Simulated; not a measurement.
## ZrTiO4 (P2_12_12): band gap by G0W0 on LDA

Aim: the quasiparticle gap of ZrTiO4 (P2_12_12), starting from LDA.

Method: LDA, then G0W0 on it, plane waves, PAW.

Most raw output is cut from this account.

In doubt: masses and optical values from hybrid runs of this build are listed as unsure (in some of the runs), which bears on the screening that GW takes from such a start.

### Step 1. Set-up

It takes space group P2_12_12 (No. 18, orthorhombic). Conventional cell: a = 4.743 Å, b = 5.104 Å, c = 5.651 Å, α = 90.00°, β = 90.00°, γ = 90.00°. Zr has 6 O at 2.03 to 2.21 Å nearest. Ti has 6 O at 1.90 to 2.06 Å nearest. Nearest to O lie 2 Ti at 1.90 to 2.02 Å and 1 Zr at 2.21 Å. O has 2 Zr at 2.03 to 2.06 Å and 1 Ti at 2.06 Å nearest. Farther neighbours and most contacts between anions are not listed.

The cell and positions are those that the Materials Project relaxed with its own functionals (PBE, PBE+U or r2SCAN), kept fixed. At the settings of the band run the largest force is still 0.14 eV/Å.

The logs state that the PAW files were generated under PBE.

### Step 2. The LDA band structure

Levels along a band path and on the mesh show where this functional puts the band edges.

This step: DFT, LDA, plane waves, PAW; PAW set soft_1.

File input.yaml:

```yaml
crystal:
  lattice:
    - [4.74274337, 0.0, 0.0]
    - [0.0, 5.10380047, 0.0]
    - [0.0, 0.0, 5.65073233]
  atoms:
    - { symbol: Zr, position: [0.0, 0.5, 0.42203222] }
    - { symbol: Zr, position: [0.5, 0.0, 0.57796778] }
    - { symbol: Ti, position: [0.0, 0.0, 0.07107427] }
    - { symbol: Ti, position: [0.5, 0.5, 0.92892573] }
    - { symbol: O, position: [0.73671485, 0.17688986, 0.87517424] }
    - { symbol: O, position: [0.76328515, 0.67688986, 0.12482576] }
    - { symbol: O, position: [0.23671485, 0.32311014, 0.12482576] }
    - { symbol: O, position: [0.26328515, 0.82311014, 0.87517424] }
    - { symbol: O, position: [0.28320287, 0.33981253, 0.64871139] }
    - { symbol: O, position: [0.21679713, 0.83981253, 0.35128861] }
    - { symbol: O, position: [0.78320287, 0.16018747, 0.35128861] }
    - { symbol: O, position: [0.71679713, 0.66018747, 0.64871139] }
kpoints:
  mp_grid: { grid: [6, 4, 4] }
  band_path:
    path:
      - [[0.0, 0.0, 0.0], [0.5, 0.0, 0.0], [0.5, 0.5, 0.0], [0.0, 0.5, 0.0], [0.0, 0.0, 0.0], [0.0, 0.0, 0.5], [0.5, 0.0, 0.5], [0.5, 0.5, 0.5], [0.0, 0.5, 0.5], [0.0, 0.0, 0.5]]
      - [[0.5, 0.0, 0.0], [0.5, 0.0, 0.5]]
      - [[0.0, 0.5, 0.0], [0.0, 0.5, 0.5]]
      - [[0.5, 0.5, 0.0], [0.5, 0.5, 0.5]]
    npoints: 10
hamiltonian:
  xc: lda
  pseudopotentials: { kind: paw, paw: { folder: soft_1 }, xc_functional: pbe }
scf:
  occupations: { method: fermi_dirac, width: 0.02 }
  n_extra_bands: 8
output:
  eigenvalues: true
  forces: true
  stress: true
  write_density: true
  write_potential: true
  elf: true
  volumetric_format: npy
```

Launch:

```sh
> dft run input.yaml --threads 3 --pin off --max-ram 92160MiB --backend cuda --events-out ev --progress --plain --runs-dir out --devices 1 --max-vram 13GiB
```

Run time: 15 s. Hardware: 1 × NVIDIA H100 80GB HBM3 (shared by 6 runs) with 3 threads of AMD EPYC 7R13 (Zen 3), shared host; peak memory 1.1 GiB; 18 s of CPU time.

This step gave:

- pressure: -8.333 GPa
- filled bands: 48
- gap: 2.674 eV
- valence top at: Γ
- conduction bottom at: Γ
- least direct gap: 2.674 eV

Over mesh and path the gap is 2.674 eV, direct, at k = Γ. The pressure in this cell is -8 GPa; the cell is kept.

Electronic bands along the path, in eV, zero at the top of the highest nominally filled band:

```csv
point,band 45,band 46,band 47,band 48,band 49,band 50,band 51,band 52
Γ,-0.46,-0.32,-0.05,0.00,2.67,2.99,3.05,3.56
halfway,-0.56,-0.47,-0.30,-0.08,2.80,3.08,3.19,3.56
X,-0.35,-0.35,-0.22,-0.22,3.08,3.08,3.61,3.61
halfway,-0.50,-0.50,-0.29,-0.29,3.07,3.07,3.50,3.50
S,-0.36,-0.36,-0.34,-0.34,3.18,3.18,3.28,3.28
halfway,-0.56,-0.56,-0.16,-0.16,2.99,2.99,3.42,3.42
Y,-0.41,-0.41,-0.15,-0.15,2.77,2.77,3.61,3.61
halfway,-0.60,-0.19,-0.14,-0.13,2.76,2.90,3.28,3.54
Γ,-0.46,-0.32,-0.05,0.00,2.67,2.99,3.05,3.56
halfway,-0.68,-0.50,-0.08,-0.06,2.71,3.07,3.17,3.60
Z,-0.91,-0.85,-0.15,-0.05,2.75,3.19,3.34,3.50
halfway,-0.82,-0.58,-0.35,-0.30,2.80,3.12,3.33,3.48
U,-0.54,-0.54,-0.30,-0.30,2.97,2.97,3.36,3.36
halfway,-0.66,-0.66,-0.49,-0.49,2.98,2.98,3.35,3.35
R,-0.74,-0.74,-0.71,-0.71,3.16,3.16,3.20,3.20
halfway,-0.83,-0.83,-0.31,-0.31,2.95,2.95,3.43,3.43
T,-0.45,-0.45,-0.28,-0.28,2.90,2.90,3.58,3.58
halfway,-0.90,-0.51,-0.21,-0.20,2.80,3.01,3.47,3.52
Z,-0.91,-0.85,-0.15,-0.05,2.75,3.19,3.34,3.50
jump to X,-0.35,-0.35,-0.22,-0.22,3.08,3.08,3.61,3.61
halfway,-0.61,-0.61,-0.21,-0.21,3.02,3.02,3.49,3.49
U,-0.54,-0.54,-0.30,-0.30,2.97,2.97,3.36,3.36
jump to Y,-0.41,-0.41,-0.15,-0.15,2.77,2.77,3.61,3.61
halfway,-0.46,-0.46,-0.17,-0.17,2.83,2.83,3.58,3.58
T,-0.45,-0.45,-0.28,-0.28,2.90,2.90,3.58,3.58
jump to S,-0.36,-0.36,-0.34,-0.34,3.18,3.18,3.28,3.28
```

ELF in the ac plane at fractional y = 0.000, with atoms of Zr and Ti within 0.2 Å of it. It is the smooth field of the valence electrons, not physical close to the nuclei.

Ten even steps from '0' (0.01) to '9' (0.76), each cell a mean:
```
74257410266326
11488620378721
02577410257741
01343223224420
00111599831100
00004997981000
00005962892000
01223897972220
03663489734751
04896222238972
14898410269972
12576300146631
64122100012125
98400000000169
79500000000289
99412100122169
```
Columns run along a (4.7 Å), rows up along c (5.7 Å). Atoms in or near the plane, at fractional coordinates: Zr at (0.50, 0.58), Ti at (0.00, 0.07).

Electrostatic potential energy in the ac plane at fractional y = 0.000, with atoms of Zr and Ti within 0.2 Å of it. With pseudopotentials it is smooth inside the atoms' cores, unlike the true potential.

Ten even steps from '0' (-46 eV) to '9' (16 eV), each cell a mean:
```
34789999999864
78899999999987
99999999999999
99998876789999
99997522368999
99986200037999
99985100027999
99986200047999
99998532368999
99998877789999
99999999999999
88999999999988
45799999999864
22589999999742
12489999999631
12589999999732
```
Columns run along a (4.7 Å; values clipped at the 3rd and 97th percentile), rows up along c (5.7 Å). Atoms in or near the plane, at fractional coordinates: Zr at (0.50, 0.58), Ti at (0.00, 0.07).

### Step 3. G0W0 on the 4×4×4 mesh

G0W0 replaces the xc potential by a self-energy built once from the orbitals of the start. Levels are corrected in the window of bands that the input names, at points of the mesh.

This step: G0W0 on LDA, plane waves, PAW; PAW set soft_1.

input.yaml, the sections that differ from step 2:

```yaml
kpoints:
  mp_grid: { grid: [4, 4, 4] }
scf:
  occupations: { method: fixed }
gw:
  n_empty_bands: 750
  ecut_chi: 180.0
  qp_bands: [v4, c4]
  qp_kpoints: band_edges
  screening: { model: contour_deformation }
# crystal, hamiltonian: as in step 2
# output: removed
```

Wall time 2.8 min (1 × NVIDIA H100 80GB HBM3 (shared by 6 runs) with 3 threads); peak memory 4.5 GiB.

This step gave:

- bands summed: 798
- RPA ε∞ on this mesh (eigenvalues): 5.678, 6.317, 6.453
- plane waves in the screening matrix: 761
- q-points in the mesh: 64
- G0W0 gap over the corrected points: 4.426 eV
- k of the valence top: 0, 0, 0
- k of the conduction bottom: 0, 0, 0
- starting gap on the mesh: 2.674 eV
- Z at the valence top: 0.7169
- Z at the conduction bottom: 0.7155
- least direct G0W0 gap over the corrected points: 4.426 eV

Over all 27 irreducible mesh points the G0W0 gap is 4.426 eV, direct, at k = Γ. The LDA gap of this run on the mesh is 2.674 eV. The two states that bound the G0W0 gap lie that far apart at the start, so the correction of the gap is 4.426 − 2.674 = +1.752 eV. The start of this run differs from the step before in mesh (6×4×4 and 4×4×4).

Labels follow the order of the start: v1 is the top filled band, c1 the lowest empty one; levels that stay degenerate share a row, the window can cut a multiplet, doubted levels are not marked in this list, bands outside the window were not corrected, and the list may be a part of the corrected levels. The levels before and after the correction (eV, zero at the valence-band top of each column):

```csv
,conduction bottom,valence top
Kohn-Sham,2.67,0.00
G0W0,4.43,0.00
```

|  | level | occupation | energy (eV) |
| --- | --- | --- | --- |
| Kohn-Sham | Γ v4 | 2 | -0.457 |
| Kohn-Sham | Γ v3 | 2 | -0.319 |
| Kohn-Sham | Γ v2 | 2 | -0.052 |
| Kohn-Sham | Γ v1 | 2 | 0.000 |
| Kohn-Sham | Γ c1 | 0 | 2.674 |
| Kohn-Sham | Γ c2 | 0 | 2.989 |
| Kohn-Sham | Γ c3 | 0 | 3.053 |
| Kohn-Sham | Γ c4 | 0 | 3.559 |
| G0W0 | Γ v4 | 2 | -0.487 |
| G0W0 | Γ v3 | 2 | -0.417 |
| G0W0 | Γ v2 | 2 | -0.167 |
| G0W0 | Γ v1 | 2 | 0.000 |
| G0W0 | Γ c1 | 0 | 4.426 |
| G0W0 | Γ c2 | 0 | 4.698 |
| G0W0 | Γ c3 | 0 | 4.741 |
| G0W0 | Γ c4 | 0 | 5.237 |

The parts of the quasiparticle energy for the two states that bound the G0W0 gap, in eV on the run's own scale (QP = start + Σx + Σc − Vxc, with Σc at the quasiparticle energy):

```
             edge  k  band   start       Σx      Σc      Vxc      Z      QP
      valence top  Γ    48   8.625  −25.560   4.305  −20.934  0.717   8.305
conduction bottom  Γ    49  11.299  −13.421  −7.384  −22.236  0.716  12.731
```

### Step 4. Spin-orbit coupling

This run has two-component orbitals with spin-orbit coupling.

This step: DFT, LDA with spin-orbit coupling, plane waves, PAW; PAW set soft_1.

Changes to input.yaml since step 3:

```diff
@@ -19,13 +19,26 @@
 kpoints:
-  mp_grid: { grid: [4, 4, 4] }
+  mp_grid: { grid: [6, 4, 4] }
+  band_path:
+    path:
+      - [0.0, 0.0, 0.0]
+      - [0.5, 0.0, 0.0]
+      - [0.5, 0.5, 0.0]
+      - [0.0, 0.5, 0.0]
+      - [0.0, 0.0, 0.5]
+      - [0.5, 0.0, 0.5]
+      - [0.5, 0.5, 0.5]
+      - [0.0, 0.5, 0.5]
+    npoints: 1
 hamiltonian:
   xc: lda
-  pseudopotentials: { kind: paw, paw: { folder: soft_1 }, xc_functional: pbe }
+  pseudopotentials: { kind: paw_fr, paw: { folder: soft_1 }, xc_functional: pbe }
 scf:
   occupations: { method: fixed }
-gw:
-  n_empty_bands: 750
-  ecut_chi: 180.0
-  qp_bands: [v4, c4]
-  qp_kpoints: band_edges
-  screening: { model: contour_deformation }
+  n_extra_bands: 16
+magnetization:
+  noncollinear: true
+  spin_orbit: true
+output:
+  eigenvalues: true
+  forces: true
+  stress: true
```

The job ended after 9 s (1 × NVIDIA H100 80GB HBM3 (shared by 6 runs) with 3 threads; peak memory 1.1 GiB).

This step gave:

| Quantity | Value |
| --- | --- |
| pressure | -8.340 GPa |
| gap | 2.674 eV |
| valence top at | Γ |
| conduction bottom at | Γ |
| least direct gap | 2.674 eV |

Over mesh and listed points the gap is 2.674 eV, direct, at k = Γ. The pressure in this cell is -8 GPa; the cell is kept. LDA+SOC against LDA: 2.674 − 2.674 = +0.000 eV, with the same mesh, set of files (read in its fully relativistic form for the spin-orbit run) and cutoff, and both edges at the same k points. The spin-orbit run sees mesh and listed points alone, so its gap is an upper bound: the coupling can move an edge off these points, the more so as this crystal has no centre of inversion, and the change over the zone, its sign included where it is small, is not known.

### Step 5. The runs together

Each gap is the least one over the points named; times are wall times on shared hosts, not benchmarks. A G0W0 time includes the run's own self-consistent start. Runs with listed points see these and the mesh alone, so an edge that moves elsewhere is missed. Rows marked * are further runs, not shown as steps, whose inputs differ from the G0W0 step on the same start in the columns given; solver thresholds can differ too. Rows marked ? have an edge level that the program doubts.

```csv
level,mesh,"files, cutoff","bands summed, screening",points,gap (eV),valence top,conduction bottom,least direct gap (eV),time
LDA,6×4×4,"soft_1 PAW, 420 eV",-,mesh and path,2.674,Γ,Γ,2.674,15 s
LDA+SOC,6×4×4,"soft_1 PAW, 420 eV",-,mesh and listed points,2.674,Γ,Γ,2.674,9 s
G0W0@LDA*?,4×4×4,"soft_1 PAW, 420 eV","171, 54 eV",all 27 irreducible mesh points,4.614,Γ,Γ,4.614,30 s
G0W0@LDA*,4×4×4,"soft_1 PAW, 420 eV","396, 108 eV",all 27 irreducible mesh points,4.408,Γ,Γ,4.408,52 s
G0W0@LDA,4×4×4,"soft_1 PAW, 420 eV","798, 180 eV",all 27 irreducible mesh points,4.426,Γ,Γ,4.426,2.8 min
G0W0@LDA*,2×2×2,"soft_1 PAW, 420 eV","396, 108 eV",all 8 irreducible mesh points,4.410,Γ,Γ,4.410,15 s
G0W0@LDA*,4×4×4,"soft_1 PAW, 420 eV","396, 108 eV, plasmon pole",all 27 irreducible mesh points,4.497,Γ,Γ,4.497,3.2 min
```

### Step 6. What came out

```yaml
lda_gap_over_mesh_and_path: 2.674 eV, direct, at k = Γ
g0w0_lda_gap_over_all_27_irreducible_mesh_points: 4.426 eV, direct, at k = Γ
lda_soc_gap_over_mesh_and_listed_points: 2.674 eV
gw_settings: 4×4×4 mesh, 750 empty bands, screening to 180 eV, PAW set soft_1 files
known_limits: finite bands, screening cutoff and k mesh; no spin-orbit coupling in G0W0
```

What this shows: Over all 27 irreducible mesh points the G0W0 gap is 4.426 eV, direct, at k = Γ. The LDA gap of this run on the mesh is 2.674 eV. The two states that bound the G0W0 gap lie that far apart at the start, so the correction of the gap is 4.426 − 2.674 = +1.752 eV. The valence state moves by 8.305 − 8.625 = −0.320 eV and the conduction state by 12.731 − 11.299 = +1.432 eV, on the run's own scale; how far single levels stand from their limit in bands is not shown. Both edges that LDA shows over mesh and path lie at k points where levels were corrected. Levels at other points were not corrected, so a lower G0W0 gap elsewhere in the zone is not ruled out. From 171 bands and 54 eV to 798 bands and 180 eV the gap moves by 4.426 − 4.614 = −0.188 eV (rung by rung 4.614, 4.408, 4.426 eV); bands and screening cutoff rise together, so their parts are not told apart. An edge row is in doubt in the run with 171 bands, so no limit is drawn and it is not known. With the 2×2×2 mesh in place of the 4×4×4 mesh and all else as in the G0W0@LDA row with 396 bands, the gap differs by 4.410 − 4.408 = +0.002 eV, and that of the start by 2.662 − 2.674 = −0.012 eV. With the plasmon pole model in place of the contour deformation model and all else as in the G0W0@LDA row with 396 bands, the gap differs by 4.497 − 4.408 = +0.089 eV. G0W0 on other starts in this series, not shown as steps and not all at these settings: 4.715 eV on HSE06 (4×4×4, soft_1 PAW, 396 bands, 108 eV) and 5.000 eV on PBE0 (4×4×4, soft_1 PAW, 396 bands, 108 eV). LDA+SOC against LDA: 2.674 − 2.674 = +0.000 eV, with the same mesh, set of files (read in its fully relativistic form for the spin-orbit run) and cutoff, and both edges at the same k points. The spin-orbit run sees mesh and listed points alone, so its gap is an upper bound: the coupling can move an edge off these points, the more so as this crystal has no centre of inversion, and the change over the zone, its sign included where it is small, is not known. What spin-orbit coupling does to the G0W0 levels was not computed, so no sum with the G0W0 gap is formed. The G0W0 runs are scalar-relativistic. G0W0@LDA runs of this series with other atomic data on the same mesh, not shown as steps, give 4.414 eV (hard PAW, 930 eV, 396 bands, screening to 108 eV; the table's row with the same empty bands and screening cutoff has 4.408 eV); where bands and cutoffs differ too, the part of the files is not isolated.

[Paths, hosts, dates, memory and timing lines, banners, echoed tables and standing remarks are left out of the program output.]

[Logs are printed without paths, hosts, clocks, repeated set-up lines and the standing remarks that a program may print on its own settings, such as how far it seeks lower states.]

[Runs of the session that timed out or met a known fault of the program may be left out.]

[Cells called generated may have been cut or substituted from an entry of the Crystallography Open Database or the Materials Project.]

[Hosts, paths, dates, database ids (printed as entryN), source tags and the programs' standing remarks are cut or masked in the printed files.]

[Where an RPA ε∞ is given, it is that of the G0W0 mesh and is not shown converged in it. Names of k-points follow the symmetry that the program found, which can be lower than the space group named. Band edges on a path are those of the sampled points; other points can move an edge, and change direct to indirect where valleys lie close.]

[Hybrid gaps are those of their k-mesh and are not shown converged in it.]
